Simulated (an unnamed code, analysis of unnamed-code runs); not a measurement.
# F centre in BaF2: optical absorption band against experiment

Subject: F centre in BaF2. Wanted: its optical absorption band, in one set-up (PBEsol, 96-site cell, PBEsol lattice, 420 eV, k: the zone centre alone). The model is a cell of 96 host atoms with 1 F taken out. The excitation energy is a difference of total energies with one electron moved up within one spin channel. A local or semilocal functional is the cheapest first rung.

**The experiment.** Vertical absorption energy: 2.03 eV, by optical absorption (quoted in “Electron-hole and exciton processes in CaF2, SrF2, and BaF2 crystals (Review)”, 2024, P.A. Rodnyi, quoting earlier work (2008)). The runs below try to reproduce this.

Calculated with the unnamed code; plane-wave PAW DFT, PBEsol; relaxation of all atoms of a defect supercell.

Most raw output is cut from this account.

## 1. Set-up

The cell holds 95 atoms: 32 Ba and 63 F. Cell: a = 12.276 Å, b = 12.276 Å, c = 12.276 Å, α = 90.0°, β = 90.0°, γ = 90.0°. It derives from BaF2 (space group Fm-3m). Nearest the centre at fractional (0.375, 0.375, 0.375): Ba15 at 2.66 Å, Ba84 at 2.66 Å, Ba49 at 2.66 Å, Ba26 at 2.66 Å, F19 at 3.07 Å, F7 at 3.07 Å, F6 at 3.07 Å, F8 at 3.07 Å.

The host's primitive cell comes from a first run (plane-wave PAW DFT, PBEsol; relaxation of the host's cell and atoms): vectors of 4.340, 4.340 and 4.340 Å. That is 19.27 Å³ an atom, 3.0 % under the diffraction cell's volume. The supercell is built on it.

## 2. Relaxation, charge 0

Every later number rests on the structure around the defect, so the atoms are relaxed at the host's lattice first.

Contents of relax/input.yaml:

```yaml
relax:
  f_tol: 0.02
  max_steps: 80
  escape_saddle: false
crystal:
  lattice:
    - [12.27562132, 0.0, 0.0]
    - [0.0, 12.27562132, 0.0]
    - [0.0, 0.0, 12.27562132]
  atoms:
    - { symbol: Ba, position: [0.0, 0.0, 0.0] }
    - { symbol: Ba, position: [0.0, 0.25, 0.25] }
    - { symbol: Ba, position: [0.25, 0.0, 0.25] }
    - { symbol: Ba, position: [0.25, 0.25, 0.0] }
    - { symbol: F, position: [0.125, 0.125, 0.125] }
    - { symbol: F, position: [0.125, 0.375, 0.375] }
    - { symbol: F, position: [0.375, 0.125, 0.375] }
    - { symbol: F, position: [0.375, 0.375, 0.125] }
    - { symbol: F, position: [0.125, 0.125, 0.375] }
    - { symbol: F, position: [0.125, 0.375, 0.125] }
    - { symbol: F, position: [0.375, 0.125, 0.125] }
[... 3 atom lines left out ...]
    - { symbol: Ba, position: [0.25, 0.25, 0.5] }
    - { symbol: F, position: [0.125, 0.125, 0.625] }
[... 2 atom lines left out ...]
    - { symbol: F, position: [0.375, 0.375, 0.625] }
[... 1 atom line left out ...]
    - { symbol: F, position: [0.125, 0.375, 0.625] }
    - { symbol: F, position: [0.375, 0.125, 0.625] }
    - { symbol: F, position: [0.375, 0.375, 0.875] }
[... 2 atom lines left out ...]
    - { symbol: Ba, position: [0.25, 0.5, 0.25] }
[... 1 atom line left out ...]
    - { symbol: F, position: [0.125, 0.625, 0.125] }
[... 1 atom line left out ...]
    - { symbol: F, position: [0.375, 0.625, 0.375] }
[... 1 atom line left out ...]
    - { symbol: F, position: [0.125, 0.625, 0.375] }
[... 1 atom line left out ...]
    - { symbol: F, position: [0.375, 0.625, 0.125] }
    - { symbol: F, position: [0.375, 0.875, 0.375] }
    - { symbol: Ba, position: [0.0, 0.5, 0.5] }
[... 1 atom line left out ...]
    - { symbol: Ba, position: [0.25, 0.5, 0.75] }
    - { symbol: Ba, position: [0.25, 0.75, 0.5] }
    - { symbol: F, position: [0.125, 0.625, 0.625] }
[... 5 atom lines left out ...]
    - { symbol: F, position: [0.375, 0.625, 0.625] }
[... 2 atom lines left out ...]
    - { symbol: Ba, position: [0.5, 0.25, 0.25] }
[... 2 atom lines left out ...]
    - { symbol: F, position: [0.625, 0.125, 0.125] }
    - { symbol: F, position: [0.625, 0.375, 0.375] }
[... 2 atom lines left out ...]
    - { symbol: F, position: [0.625, 0.125, 0.375] }
    - { symbol: F, position: [0.625, 0.375, 0.125] }
[... 1 atom line left out ...]
    - { symbol: F, position: [0.875, 0.375, 0.375] }
    - { symbol: Ba, position: [0.5, 0.0, 0.5] }
    - { symbol: Ba, position: [0.5, 0.25, 0.75] }
[... 1 atom line left out ...]
    - { symbol: Ba, position: [0.75, 0.25, 0.5] }
    - { symbol: F, position: [0.625, 0.125, 0.625] }
[... 4 atom lines left out ...]
    - { symbol: F, position: [0.625, 0.375, 0.625] }
[... 2 atom lines left out ...]
    - { symbol: Ba, position: [0.5, 0.5, 0.0] }
    - { symbol: Ba, position: [0.5, 0.75, 0.25] }
    - { symbol: Ba, position: [0.75, 0.5, 0.25] }
[... 1 atom line left out ...]
    - { symbol: F, position: [0.625, 0.625, 0.125] }
[... 3 atom lines left out ...]
    - { symbol: F, position: [0.625, 0.625, 0.375] }
[... 3 atom lines left out ...]
    - { symbol: Ba, position: [0.5, 0.5, 0.5] }
[... 3 atom lines left out ...]
    - { symbol: F, position: [0.625, 0.625, 0.625] }
[... 6 atom lines left out ...]
    - { symbol: F, position: [0.875, 0.875, 0.875] }
basis:
  ecutwfc: 420
  xc_grid: 2
hamiltonian:
  xc: pbesol
kpoints:
  mp_grid: { grid: [1, 1, 1] }
magnetization:
  spin_polarized: true
  initial_magnetization: 1
  spin_locking: { lock_magnetization: hard }
scf:
  occupations: { method: fermi_dirac, width: 0.01 }
  max_iter: 120
output:
  forces: true
checkpoint:
  write: "../relax.run"
  compress: false
  write_wavefunctions: true
  write_every: 100000
```

Command:

```
$ dft run input.yaml --threads 2 --pin off --max-ram 4710MiB --backend cpu --events-out ev --progress --plain --runs-dir out
```

Run time: 8.5 min. Hardware: 2 threads of Arm Neoverse V1, shared host; peak memory 3 GiB; 17 min of CPU time.

The steps of the relaxation:

| step | energy less that of the first step (eV) | largest force component (eV/Å) |
| --- | --- | --- |
| 1 | 0.0000 | 0.1653 |
| 2 | 0.2341 | 0.4604 |
| 3 | -0.0292 | 0.0234 |
| 4 | -0.0299 | 0.0034 |

Relaxation step 2 was tried and not accepted.

The run keeps the 24 symmetry operations that it works with, so distortions that break them were not tested.

The atoms that moved most (Å):

| atom | dx | dy | dz | length |
| --- | --- | --- | --- | --- |
| Ba84 | 0.028 | 0.028 | 0.028 | 0.049 |
| Ba15 | -0.028 | -0.028 | 0.028 | 0.049 |
| Ba49 | 0.028 | -0.028 | -0.028 | 0.049 |
| Ba26 | -0.028 | 0.028 | -0.028 | 0.049 |
| F88 | 0.016 | 0.016 | 0.016 | 0.027 |
| F16 | -0.016 | -0.016 | 0.016 | 0.027 |
| F52 | 0.016 | -0.016 | -0.016 | 0.027 |
| F28 | -0.016 | 0.016 | -0.016 | 0.027 |

Neighbours of the ideal centre at the end:

| atom | distance (Å) |
| --- | --- |
| Ba15 | 2.706 |
| Ba84 | 2.706 |
| Ba49 | 2.706 |
| Ba26 | 2.706 |
| F19 | 3.054 |
| F6 | 3.054 |
| F53 | 3.054 |
| F30 | 3.054 |
| F7 | 3.054 |
| F8 | 3.054 |

Read from the output:

| Quantity | Value |
| --- | --- |
| free energy | -238223.7617 eV |
| total moment | 1 μB |
| integral of the absolute spin density | 1.022 μB |
| spin contamination | 6.77e-4 |

The relaxation ends 0.3 meV an atom lower, with a largest force component of 0.0034 eV/Å.

## 3. Ground state

Both spins' levels are needed to pick the two between which the electron moves, so the ground state is solved with empty bands.

This step: plane-wave PAW DFT, PBEsol; single point of a defect supercell.

Contents of ground/input.yaml:

```yaml
crystal:
  lattice:
    - [12.27562132, 0.0, 0.0]
    - [0.0, 12.27562132, 0.0]
    - [0.0, 0.0, 12.27562132]
  atoms:
    - { symbol: Ba, position: [2.9617e-05, 2.9617e-05, 2.9617e-05] }
    - { symbol: Ba, position: [0.0002738, 0.250069525, 0.250069525] }
[... 3 atom lines left out ...]
    - { symbol: F, position: [0.12621098, 0.375, 0.375] }
    - { symbol: F, position: [0.375, 0.12621098, 0.375] }
    - { symbol: F, position: [0.375, 0.375, 0.12621098] }
[... 6 atom lines left out ...]
    - { symbol: Ba, position: [0.247713057, 0.247713057, 0.502286943] }
[... 3 atom lines left out ...]
    - { symbol: F, position: [0.375, 0.375, 0.62378902] }
[... 1 atom line left out ...]
    - { symbol: F, position: [0.124561885, 0.374400509, 0.625438115] }
    - { symbol: F, position: [0.374400509, 0.124561885, 0.625438115] }
[... 3 atom lines left out ...]
    - { symbol: Ba, position: [0.247713057, 0.502286943, 0.247713057] }
[... 3 atom lines left out ...]
    - { symbol: F, position: [0.375, 0.62378902, 0.375] }
[... 18 atom lines left out ...]
    - { symbol: Ba, position: [0.502286943, 0.247713057, 0.247713057] }
[... 3 atom lines left out ...]
    - { symbol: F, position: [0.62378902, 0.375, 0.375] }
[... 30 atom lines left out ...]
    - { symbol: Ba, position: [0.502286943, 0.502286943, 0.502286943] }
[... 10 atom lines left out ...]
    - { symbol: F, position: [0.875, 0.875, 0.875] }
basis:
  ecutwfc: 420
  xc_grid: 2
hamiltonian:
  xc: pbesol
kpoints:
  mp_grid: { grid: [1, 1, 1] }
magnetization:
  spin_polarized: true
  initial_magnetization: 1
  spin_locking: { lock_magnetization: hard }
scf:
  occupations: { method: fermi_dirac, width: 0.01 }
  max_iter: 120
  n_extra_bands: 30
  lower_state_search: "off"
output:
  forces: true
  eigenvalues: true
  eigenstates: { localisation: true }
checkpoint:
  read: "../relax.run"
  write: "../ground.run"
  compress: false
  write_wavefunctions: true
  write_every: 100000
```

Wall time 63 s (2 threads); peak memory 3.7 GiB.

This step gave:

* free energy: -238223.7617 eV
* total moment: 1 μB
* integral of the absolute spin density: 1.022 μB
* spin contamination: 6.77e-4

States next to the filling edge at the first k-point, on the run's own zero (eigenstates.tsv). The participation number counts the atoms that a state is spread over, of 95; bands count from 0.

| spin | band | energy (eV) | occupation | participation | largest share on | share |
| --- | --- | --- | --- | --- | --- | --- |
| down | 374 | 3.252 | 1.00 | 49.5 | F93 | 0.04 |
| down | 375 | 3.252 | 1.00 | 48.2 | F20 | 0.04 |
| down | 376 | 3.252 | 1.00 | 49.0 | F19 | 0.04 |
| down | 377 | 3.256 | 1.00 | 50.5 | F23 | 0.03 |
| down | 378 | 3.256 | 1.00 | 49.4 | F23 | 0.04 |
| down | 379 | 3.256 | 1.00 | 48.4 | F35 | 0.04 |
| down | 380 | 9.814 | 0.00 | 37.3 | Ba15 | 0.06 |
| down | 381 | 10.492 | 0.00 | 69.4 | Ba15 | 0.04 |
| down | 382 | 10.492 | 0.00 | 70.0 | Ba49 | 0.04 |
| down | 383 | 10.492 | 0.00 | 75.8 | Ba84 | 0.03 |
| down | 384 | 10.535 | 0.00 | 33.6 | Ba15 | 0.07 |
| up | 375 | 3.251 | 1.00 | 47.4 | F35 | 0.04 |
| up | 376 | 3.251 | 1.00 | 49.0 | F79 | 0.04 |
| up | 377 | 3.255 | 1.00 | 46.7 | F23 | 0.05 |
| up | 378 | 3.255 | 1.00 | 47.8 | F35 | 0.05 |
| up | 379 | 3.255 | 1.00 | 46.3 | F59 | 0.05 |
| up | 380 | 8.931 | 1.00 | 10.8 | Ba15 | 0.14 |
| up | 381 | 10.244 | 0.00 | 85.8 | Ba15 | 0.02 |
| up | 382 | 10.382 | 0.00 | 38.3 | Ba15 | 0.07 |
| up | 383 | 10.382 | 0.00 | 41.4 | Ba84 | 0.06 |
| up | 384 | 10.382 | 0.00 | 38.5 | Ba84 | 0.06 |
| up | 385 | 10.688 | 0.00 | 61.2 | Ba75 | 0.04 |

Under PBEsol at the zone centre alone, the highest filled state is spin up, spread over 11 of 95 atoms, and the lowest empty one, 0.88 eV above it, is spin down, spread over 37 of 95 atoms.

The atoms' spheres hold 0.15 of the 1 μB, none over 0.03 μB.

## 4. Excited state at the ground state's structure

One electron is moved to the upper level and held there by its overlap; at the ground state's structure the energy difference is the vertical absorption.

This step: plane-wave PAW DFT, PBEsol; single point of a defect supercell.

excited/input.yaml, as its differences from ground/input.yaml of step 3:

```diff
@@ -43,4 +43,9 @@
 scf:
-  occupations: { method: fermi_dirac, width: 0.01 }
-  max_iter: 120
+  occupations:
+    method: fermi_dirac
+    width: 0.01
+    excite:
+      from: { channel: up, k: 0, band: v1, track: overlap }
+      to: { channel: up, k: 0, band: [c2, c4], track: overlap }
+  max_iter: 150
   n_extra_bands: 30
@@ -49,7 +54,5 @@
   forces: true
-  eigenvalues: true
-  eigenstates: { localisation: true }
 checkpoint:
-  read: "../relax.run"
-  write: "../ground.run"
+  read: "../ground.run"
+  write: "../excited.run"
   compress: false
```

Elapsed: 2.9 min, on 2 threads; peak memory 3.9 GiB.

Numbers from this step:

```
free energy                           : -238222.2280 eV
total moment                          : 1 μB
integral of the absolute spin density : 1.011 μB
spin contamination                    : 8.25e-4
```

## 5. Results

| Quantity | Value |
| --- | --- |
| difference of the two Kohn-Sham levels | 1.45 eV |
| vertical absorption energy | 1.53 eV |
| time of the whole chain | 13 min on 2 threads |

Vertical absorption energy: computed 1.53 eV, measured 2.03 eV; 0.50 eV below the measurement. The excited 2p-like state of an F centre is diffuse and lies near the conduction band, so small cells and semilocal functionals mix it with band states. The measured peak is a vertical transition broadened by phonons.

[Logs are printed without paths, hosts, clocks, repeated set-up lines and the standing remarks that a program may print on its own settings, such as how far it seeks lower states.]

[Hosts, paths, dates, database ids (printed as entryN), source tags and the programs' standing remarks are cut or masked in the printed files.]

[For some hosts the program warned that the k-mesh of the response run may be too coarse for force constants and the static dielectric constant; such warnings are not shown here.]
